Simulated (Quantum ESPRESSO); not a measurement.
# Ni3Pt: which magnetic order is lowest

Wanted: the moments of Ni3Pt and the energy of each order that was tried.

Main program and level: Quantum ESPRESSO 7.5; PBE; plane waves with GBRV 1.5 PBE potentials, no spin-orbit coupling.

## (1) Starting point

The structure is cubic, space group Pm-3m (No. 221). Conventional cell: a = 3.625 Å, b = 3.625 Å, c = 3.625 Å, α = 90.00°, β = 90.00°, γ = 90.00°. Ni has 8 Ni at 2.56 Å and 4 Pt at 2.56 Å nearest. Pt has 12 Ni at 2.56 Å nearest. Farther neighbours are not listed.

The cell comes from Materials Project 2023-11-01, a database of computed structures, and need not be the stable phase.

## (2) Run 1 (ferro +++)

The signs are those of the starting moments on the seeded atoms, the atoms that are given a moment.

Input file pw.in:

```
&CONTROL
  calculation = 'scf'
  prefix = 'pwscf'
  outdir = './tmp'
  pseudo_dir = './pseudo'
  disk_io = 'nowf'
/
&SYSTEM
  ibrav = 0
  celldm(1) = 8
  nat = 4
  ntyp = 2
  ecutwfc = 40
  ecutrho = 280
  nbnd = 46
  occupations = 'smearing'
  smearing = 'fd'
  degauss = 0.00367493
  nspin = 2
  starting_magnetization(1) = 0.0556
  starting_magnetization(2) = 0
/
&ELECTRONS
  conv_thr = 8d-09
  electron_maxstep = 150
  mixing_beta = 0.3
/
ATOMIC_SPECIES
Ni     58.6934 ni_pbe_v1.4.uspp.F.UPF
Pt    195.0840 pt_pbe_v1.4.uspp.F.UPF
CELL_PARAMETERS alat
   0.8561798191892    0.0000000000000    0.0000000000000
   0.0000000000000    0.8561798191892    0.0000000000000
   0.0000000000000    0.0000000000000    0.8561798191892
ATOMIC_POSITIONS crystal
Ni      0.5000000000    0.0000000000    0.5000000000
Ni      0.0000000000    0.5000000000    0.5000000000
Ni      0.5000000000    0.5000000000    0.0000000000
Pt      0.0000000000    0.0000000000    0.0000000000
K_POINTS automatic
8 8 8 0 0 0
```

The run is started by

```bash
$ OMP_NUM_THREADS=1 mpirun -n 4 pw.x -nk 4 -in pw.in > pw.out
```

What it wrote:

```text
Program PWSCF v.7.5 starts

     Message from routine setup:
     using ibrav=0 with symmetry is DISCOURAGED, use correct ibrav instead

     K-points division:     npool     =       4
     Subspace diagonalization in iterative solution of the eigenvalue problem:

     G-vector sticks info
     --------------------
     sticks:   dense  smooth     PW     G-vecs:    dense   smooth      PW
     Sum        1041     593    185                25413    11067    1935

     Using Slab Decomposition

     bravais-lattice index     =            0
     lattice parameter (alat)  =       8.0000  a.u.
     unit-cell volume          =     321.3401 (a.u.)^3
     number of atoms/cell      =            4
     number of atomic types    =            2
     number of electrons       =        70.00
     number of Kohn-Sham states=           46
     kinetic-energy cutoff     =      40.0000  Ry
     charge density cutoff     =     280.0000  Ry
     scf convergence threshold =      8.0E-09
     mixing beta               =       0.3000
     number of iterations used =            8  plain     mixing
     Exchange-correlation=  SLA  PW   PBX  PBC
                           (   1   4   3   4   0   0   0)

     celldm(1)=   8.000000  celldm(2)=   0.000000  celldm(3)=   0.000000
     celldm(4)=   0.000000  celldm(5)=   0.000000  celldm(6)=   0.000000

     crystal axes: (cart. coord. in units of alat)
               a(1) = (   0.856180   0.000000   0.000000 )
               a(2) = (   0.000000   0.856180   0.000000 )
               a(3) = (   0.000000   0.000000   0.856180 )

     reciprocal axes: (cart. coord. in units 2 pi/alat)
               b(1) = (  1.167979  0.000000  0.000000 )
               b(2) = (  0.000000  1.167979  0.000000 )
               b(3) = (  0.000000  0.000000  1.167979 )

     PseudoPot. # 1 for Ni read from file:
     ni_pbe_v1.4.uspp.F.UPF
     Pseudo is Ultrasoft + core correction, Zval = 18.0
     Generated by new atomic code, or converted to UPF format
     Using radial grid of  865 points,  6 beta functions with:
                l(1) =   0
                l(2) =   0
                l(3) =   1
                l(4) =   1
                l(5) =   2
                l(6) =   2
     Q(r) pseudized with 10 coefficients,  rinner =    0.980   0.980   0.980
                                                       0.980   0.980

     PseudoPot. # 2 for Pt read from file:
     pt_pbe_v1.4.uspp.F.UPF
     Pseudo is Ultrasoft + core correction, Zval = 16.0
     Generated by new atomic code, or converted to UPF format
     Using radial grid of  985 points,  6 beta functions with:
                l(1) =   0
                l(2) =   0
                l(3) =   1
                l(4) =   1
                l(5) =   2
                l(6) =   2
     Q(r) pseudized with  8 coefficients,  rinner =    1.300   1.300   1.300
                                                       1.300   1.300

     atomic species   valence    mass     pseudopotential
     Ni               18.00    58.69340     Ni( 1.00)
     Pt               16.00   195.08400     Pt( 1.00)

     Starting magnetic structure
     atomic species   magnetization
     Ni              0.056
     Pt              0.000

     48 Sym. Ops., with inversion, found

   Cartesian axes

     site n.     atom                  positions (alat units)
         1        Ni     tau(   1) = (   0.4280899   0.0000000   0.4280899  )
         2        Ni     tau(   2) = (   0.0000000   0.4280899   0.4280899  )
         3        Ni     tau(   3) = (   0.4280899   0.4280899   0.0000000  )
         4        Pt     tau(   4) = (   0.0000000   0.0000000   0.0000000  )

     number of k points=    35  Fermi-Dirac smearing, width (Ry)=  0.0037
                       cart. coord. in units 2pi/alat
        k(    1) = (   0.0000000   0.0000000   0.0000000), wk =   0.0019531
        k(    2) = (   0.0000000   0.0000000   0.1459974), wk =   0.0117188
        k(    3) = (   0.0000000   0.0000000   0.2919947), wk =   0.0117188
        k(    4) = (   0.0000000   0.0000000   0.4379921), wk =   0.0117188
        k(    5) = (   0.0000000   0.0000000  -0.5839895), wk =   0.0058594
        [... 30 further k-points ...]

     Dense  grid:    25413 G-vectors     FFT dimensions: (  40,  40,  40)

     Smooth grid:    11067 G-vectors     FFT dimensions: (  27,  27,  27)

     Check: negative core charge=   -0.000013
     Generating pointlists ...
     new r_m :   0.2497 (alat units)  1.9979 (a.u.) for type    1
     new r_m :   0.2497 (alat units)  1.9979 (a.u.) for type    2

     Initial potential from superposition of free atoms

     starting charge      63.5000, renormalised to      70.0000

     negative rho (up, down):  1.004E-01 1.004E-01
     Starting wfcs are   51 randomized atomic wfcs

     Self-consistent Calculation

     iteration #  1     ecut=    40.00 Ry     beta= 0.30
     Davidson diagonalization with overlap
     ethr =  1.00E-02,  avg # of iterations =  3.6

     negative rho (up, down):  9.430E-02 9.406E-02

     total energy              =   -1220.23102739 Ry
     estimated scf accuracy    <      84.43223425 Ry

     total magnetization       =     1.13 Bohr mag/cell
     absolute magnetization    =     1.17 Bohr mag/cell

     iteration #  2     ecut=    40.00 Ry     beta= 0.30
     Davidson diagonalization with overlap
     ethr =  1.00E-02,  avg # of iterations =  3.1

     negative rho (up, down):  8.870E-02 8.850E-02

     total energy              =   -1235.53290058 Ry
     estimated scf accuracy    <      40.46606291 Ry

     total magnetization       =     0.13 Bohr mag/cell
     absolute magnetization    =     0.18 Bohr mag/cell

     iteration #  3     ecut=    40.00 Ry     beta= 0.30
     Davidson diagonalization with overlap
     ethr =  1.00E-02,  avg # of iterations =  2.1

     negative rho (up, down):  8.792E-02 8.747E-02

     total energy              =   -1240.42214219 Ry
     estimated scf accuracy    <       0.92130818 Ry

     total magnetization       =     2.56 Bohr mag/cell
     absolute magnetization    =     2.71 Bohr mag/cell

     [... further iterations left out ...]

     iteration # 12     ecut=    40.00 Ry     beta= 0.30
     Davidson diagonalization with overlap
     ethr =  8.29E-08,  avg # of iterations =  1.5

     negative rho (up, down):  8.650E-02 8.354E-02

     total energy              =   -1240.54902813 Ry
     estimated scf accuracy    <       0.00000146 Ry

     total magnetization       =     2.42 Bohr mag/cell
     absolute magnetization    =     2.72 Bohr mag/cell

     iteration # 13     ecut=    40.00 Ry     beta= 0.30
     Davidson diagonalization with overlap
     ethr =  2.08E-09,  avg # of iterations =  2.0

     negative rho (up, down):  8.649E-02 8.354E-02

     total energy              =   -1240.54902862 Ry
     estimated scf accuracy    <       0.00000026 Ry

     total magnetization       =     2.42 Bohr mag/cell
     absolute magnetization    =     2.72 Bohr mag/cell

     iteration # 14     ecut=    40.00 Ry     beta= 0.30
     Davidson diagonalization with overlap
     ethr =  3.74E-10,  avg # of iterations =  1.2

     negative rho (up, down):  8.650E-02 8.354E-02

     total energy              =   -1240.54902870 Ry
     estimated scf accuracy    <       0.00000003 Ry

     total magnetization       =     2.42 Bohr mag/cell
     absolute magnetization    =     2.72 Bohr mag/cell

     iteration # 15     ecut=    40.00 Ry     beta= 0.30
     Davidson diagonalization with overlap
     ethr =  4.87E-11,  avg # of iterations =  1.6

     negative rho (up, down):  8.650E-02 8.354E-02

     Magnetic moment per site  (integrated on atomic sphere of radius R)
     atom   1 (R=0.250)  charge= 16.8540  magn=  0.7306
     atom   2 (R=0.250)  charge= 16.8540  magn=  0.7306
     atom   3 (R=0.250)  charge= 16.8540  magn=  0.7306
     atom   4 (R=0.250)  charge= 13.4154  magn=  0.3475

     End of self-consistent calculation

     [... lines left out ...]
     the Fermi energy is    19.4483 ev

!    total energy              =   -1240.54902877 Ry
     estimated scf accuracy    <          1.2E-09 Ry
     smearing contrib. (-TS)   =      -0.00390895 Ry
     internal energy E=F+TS    =   -1240.54511983 Ry

     The total energy is F=E-TS. E is the sum of the following terms:
     one-electron contribution =    -613.16090611 Ry
     hartree contribution      =     357.27590161 Ry
     xc contribution           =    -163.68474271 Ry
     ewald contribution        =    -820.97537261 Ry

     total magnetization       =     2.42 Bohr mag/cell
     absolute magnetization    =     2.72 Bohr mag/cell

     convergence has been achieved in  15 iterations

=------------------------------------------------------------------------------=
   JOB DONE.
=------------------------------------------------------------------------------=
```

Elapsed: 23 s, on 4 MPI ranks of Intel Xeon Platinum 8488C (Sapphire Rapids), shared host; peak memory 0.42 GiB; 92 s of CPU time.

Spin moment in the atom's sphere by atom:

| atom | spin moment in the atom's sphere (μB) |
| --- | --- |
| Ni1 | 0.731 |
| Ni2 | 0.731 |
| Ni3 | 0.731 |
| Pt4 | 0.347 |

Numbers from this step:

```
smearing term TS       : 0.05318 eV
magnetization          : 2.42 μB
absolute magnetization : 2.716 μB
final state            : ferromagnetic
```

## (3) Start 2: antiferro q=(0,0,1/2) +−+−+−

This order needs a doubled cell of 8 atoms. The wavevector q is in fractions of the reciprocal vectors of the crystal's primitive cell, as the cells of these inputs are built from it; moments change sign between cells as cos(2π q·R).

Input file pw.in:

```
&CONTROL
  calculation = 'scf'
  prefix = 'pwscf'
  outdir = './tmp'
  pseudo_dir = './pseudo'
  disk_io = 'nowf'
/
&SYSTEM
  ibrav = 0
  celldm(1) = 8
  nat = 8
  ntyp = 3
  ecutwfc = 40
  ecutrho = 280
  nbnd = 85
  occupations = 'smearing'
  smearing = 'fd'
  degauss = 0.00367493
  nspin = 2
  starting_magnetization(1) = 0.0556
  starting_magnetization(2) = -0.0556
  starting_magnetization(3) = 0
/
&ELECTRONS
  conv_thr = 1.6d-08
  electron_maxstep = 150
  mixing_beta = 0.3
/
ATOMIC_SPECIES
Ni1    58.6934 ni_pbe_v1.4.uspp.F.UPF
Ni2    58.6934 ni_pbe_v1.4.uspp.F.UPF
Pt    195.0840 pt_pbe_v1.4.uspp.F.UPF
CELL_PARAMETERS alat
   0.8561798191892    0.0000000000000    0.0000000000000
   0.0000000000000    0.8561798191892    0.0000000000000
   0.0000000000000    0.0000000000000    1.7123596383785
ATOMIC_POSITIONS crystal
Ni1     0.5000000000    0.0000000000    0.2500000000
Ni2     0.5000000000    0.0000000000    0.7500000000
Ni1     0.0000000000    0.5000000000    0.2500000000
Ni2     0.0000000000    0.5000000000    0.7500000000
Ni1     0.5000000000    0.5000000000    0.0000000000
Ni2     0.5000000000    0.5000000000    0.5000000000
Pt      0.0000000000    0.0000000000    0.0000000000
Pt      0.0000000000    0.0000000000    0.5000000000
K_POINTS automatic
8 8 4 0 0 0
```

What it wrote:

```text
[banner, memory and clock lines left out]
Program PWSCF v.7.5 starts

     Message from routine setup:
     using ibrav=0 with symmetry is DISCOURAGED, use correct ibrav instead

     bravais-lattice index     =            0
     lattice parameter (alat)  =       8.0000  a.u.
     unit-cell volume          =     642.6802 (a.u.)^3
     number of atoms/cell      =            8
     number of atomic types    =            3
     number of electrons       =       140.00
     number of Kohn-Sham states=           85
     kinetic-energy cutoff     =      40.0000  Ry
     charge density cutoff     =     280.0000  Ry
     scf convergence threshold =      1.6E-08
     mixing beta               =       0.3000
     number of iterations used =            8  plain     mixing
     Exchange-correlation=  SLA  PW   PBX  PBC
                           (   1   4   3   4   0   0   0)

     celldm(1)=   8.000000  celldm(2)=   0.000000  celldm(3)=   0.000000
     celldm(4)=   0.000000  celldm(5)=   0.000000  celldm(6)=   0.000000

     crystal axes: (cart. coord. in units of alat)
               a(1) = (   0.856180   0.000000   0.000000 )
               a(2) = (   0.000000   0.856180   0.000000 )
               a(3) = (   0.000000   0.000000   1.712360 )

     reciprocal axes: (cart. coord. in units 2 pi/alat)
               b(1) = (  1.167979  0.000000  0.000000 )
               b(2) = (  0.000000  1.167979  0.000000 )
               b(3) = (  0.000000  0.000000  0.583989 )

     PseudoPot. # 1 for Ni read from file:
     ni_pbe_v1.4.uspp.F.UPF
     Pseudo is Ultrasoft + core correction, Zval = 18.0

     PseudoPot. # 2 for Ni read from file:
     ni_pbe_v1.4.uspp.F.UPF
     Pseudo is Ultrasoft + core correction, Zval = 18.0

     PseudoPot. # 3 for Pt read from file:
     pt_pbe_v1.4.uspp.F.UPF
     Pseudo is Ultrasoft + core correction, Zval = 16.0

     atomic species   valence    mass     pseudopotential
     Ni1              18.00    58.69340     Ni( 1.00)
     Ni2              18.00    58.69340     Ni( 1.00)
     Pt               16.00   195.08400     Pt( 1.00)

     Starting magnetic structure
     atomic species   magnetization
     Ni1             0.056
     Ni2            -0.056
     Pt              0.000

      8 Sym. Ops. (no inversion) found

   Cartesian axes

     site n.     atom                  positions (alat units)
         1        Ni1    tau(   1) = (   0.4280899   0.0000000   0.4280899  )
         2        Ni2    tau(   2) = (   0.4280899   0.0000000   1.2842697  )
         3        Ni1    tau(   3) = (   0.0000000   0.4280899   0.4280899  )
         4        Ni2    tau(   4) = (   0.0000000   0.4280899   1.2842697  )
         5        Ni1    tau(   5) = (   0.4280899   0.4280899   0.0000000  )
         6        Ni2    tau(   6) = (   0.4280899   0.4280899   0.8561798  )
         7        Pt     tau(   7) = (   0.0000000   0.0000000   0.0000000  )
         8        Pt     tau(   8) = (   0.0000000   0.0000000   0.8561798  )

     number of k points=    45  Fermi-Dirac smearing, width (Ry)=  0.0037
                       cart. coord. in units 2pi/alat
        k(    1) = (   0.0000000   0.0000000   0.0000000), wk =   0.0039062
        k(    2) = (   0.0000000   0.0000000   0.1459974), wk =   0.0078125
        k(    3) = (   0.0000000   0.0000000  -0.2919947), wk =   0.0039062
        k(    4) = (   0.0000000   0.1459974   0.0000000), wk =   0.0156250
        k(    5) = (   0.0000000   0.1459974   0.1459974), wk =   0.0312500
        [... 40 further k-points ...]

     Dense  grid:    50865 G-vectors     FFT dimensions: (  40,  40,  75)

     Smooth grid:    21959 G-vectors     FFT dimensions: (  27,  27,  60)

     Check: negative core charge=   -0.000013
     Generating pointlists ...
     new r_m :   0.2497 (alat units)  1.9979 (a.u.) for type    1
     new r_m :   0.2497 (alat units)  1.9979 (a.u.) for type    2
     new r_m :   0.2497 (alat units)  1.9979 (a.u.) for type    3

     Initial potential from superposition of free atoms

     starting charge     127.0000, renormalised to     140.0000

     negative rho (up, down):  2.030E-01 2.030E-01
     Starting wfcs are  102 randomized atomic wfcs

     Self-consistent Calculation

     iteration #  1     ecut=    40.00 Ry     beta= 0.30
     Davidson diagonalization with overlap
     ethr =  1.00E-02,  avg # of iterations =  3.3

     negative rho (up, down):  1.918E-01 1.918E-01

     total energy              =   -2439.87947811 Ry
     estimated scf accuracy    <     170.06532140 Ry

     total magnetization       =     0.00 Bohr mag/cell
     absolute magnetization    =     2.44 Bohr mag/cell

     iteration #  2     ecut=    40.00 Ry     beta= 0.30
     Davidson diagonalization with overlap
     ethr =  1.00E-02,  avg # of iterations =  3.2

     negative rho (up, down):  1.808E-01 1.808E-01

     total energy              =   -2471.11719218 Ry
     estimated scf accuracy    <      81.73740990 Ry

     total magnetization       =    -0.00 Bohr mag/cell
     absolute magnetization    =     0.29 Bohr mag/cell

     [... further iterations left out ...]

     iteration # 37     ecut=    40.00 Ry     beta= 0.30
     Davidson diagonalization with overlap
     ethr =  5.05E-11,  avg # of iterations =  1.0

     negative rho (up, down):  1.733E-01 1.733E-01

     total energy              =   -2481.07843789 Ry
     estimated scf accuracy    <       0.00000003 Ry

     total magnetization       =    -0.00 Bohr mag/cell
     absolute magnetization    =     1.17 Bohr mag/cell

     iteration # 38     ecut=    40.00 Ry     beta= 0.30
     Davidson diagonalization with overlap
     ethr =  2.00E-11,  avg # of iterations =  1.9

     negative rho (up, down):  1.733E-01 1.733E-01

     Magnetic moment per site  (integrated on atomic sphere of radius R)
     atom   1 (R=0.250)  charge= 16.8619  magn=  0.2713
     atom   2 (R=0.250)  charge= 16.8618  magn= -0.2716
     atom   3 (R=0.250)  charge= 16.8619  magn=  0.2713
     atom   4 (R=0.250)  charge= 16.8618  magn= -0.2716
     atom   5 (R=0.250)  charge= 16.8643  magn=  0.0004
     atom   6 (R=0.250)  charge= 16.8651  magn= -0.0010
     atom   7 (R=0.250)  charge= 13.3984  magn= -0.0000
     atom   8 (R=0.250)  charge= 13.3998  magn= -0.0002

     End of self-consistent calculation

     [... lines left out ...]
     the Fermi energy is    19.3240 ev

!    total energy              =   -2481.07843790 Ry
     estimated scf accuracy    <       0.00000002 Ry
     smearing contrib. (-TS)   =      -0.01322258 Ry
     internal energy E=F+TS    =   -2481.06521532 Ry

     The total energy is F=E-TS. E is the sum of the following terms:
     one-electron contribution =   -1226.67993887 Ry
     hartree contribution      =     714.86849363 Ry
     xc contribution           =    -327.30302485 Ry
     ewald contribution        =   -1641.95074522 Ry

     total magnetization       =    -0.00 Bohr mag/cell
     absolute magnetization    =     1.17 Bohr mag/cell

     convergence has been achieved in  38 iterations
```

The job ended after 3.9 min (4 MPI ranks; peak memory 0.87 GiB).

Spin moment in the atom's sphere by atom:

| atom | spin moment in the atom's sphere (μB) |
| --- | --- |
| Ni1 | 0.271 |
| Ni2 | -0.272 |
| Ni3 | 0.271 |
| Ni4 | -0.272 |
| Ni5 | 0.000 |
| Ni6 | -0.001 |
| Pt7 | 0.000 |
| Pt8 | 0.000 |

This step gave:

```yaml
smearing_term_ts: 0.1799 eV
magnetization: 0 μB
absolute_magnetization: 1.171 μB
final_state: antiferromagnetic
```

The typed signs were not kept.

(Continued in part 2 of 2.)

[Logs and program files are shortened in this print: banners, set-up blocks, solver, clock and traceback lines can be left out without a mark of their own.]

[Logs are printed without paths, hosts, clocks, repeated set-up lines and the standing remarks that a program may print on its own settings, such as how far it seeks lower states.]

[Hosts, paths, dates, database ids (printed as entryN), source tags and the programs' standing remarks are cut or masked in the printed files.]

[Where a cell is said to come from a database of computed structures, the database is the Materials Project.]
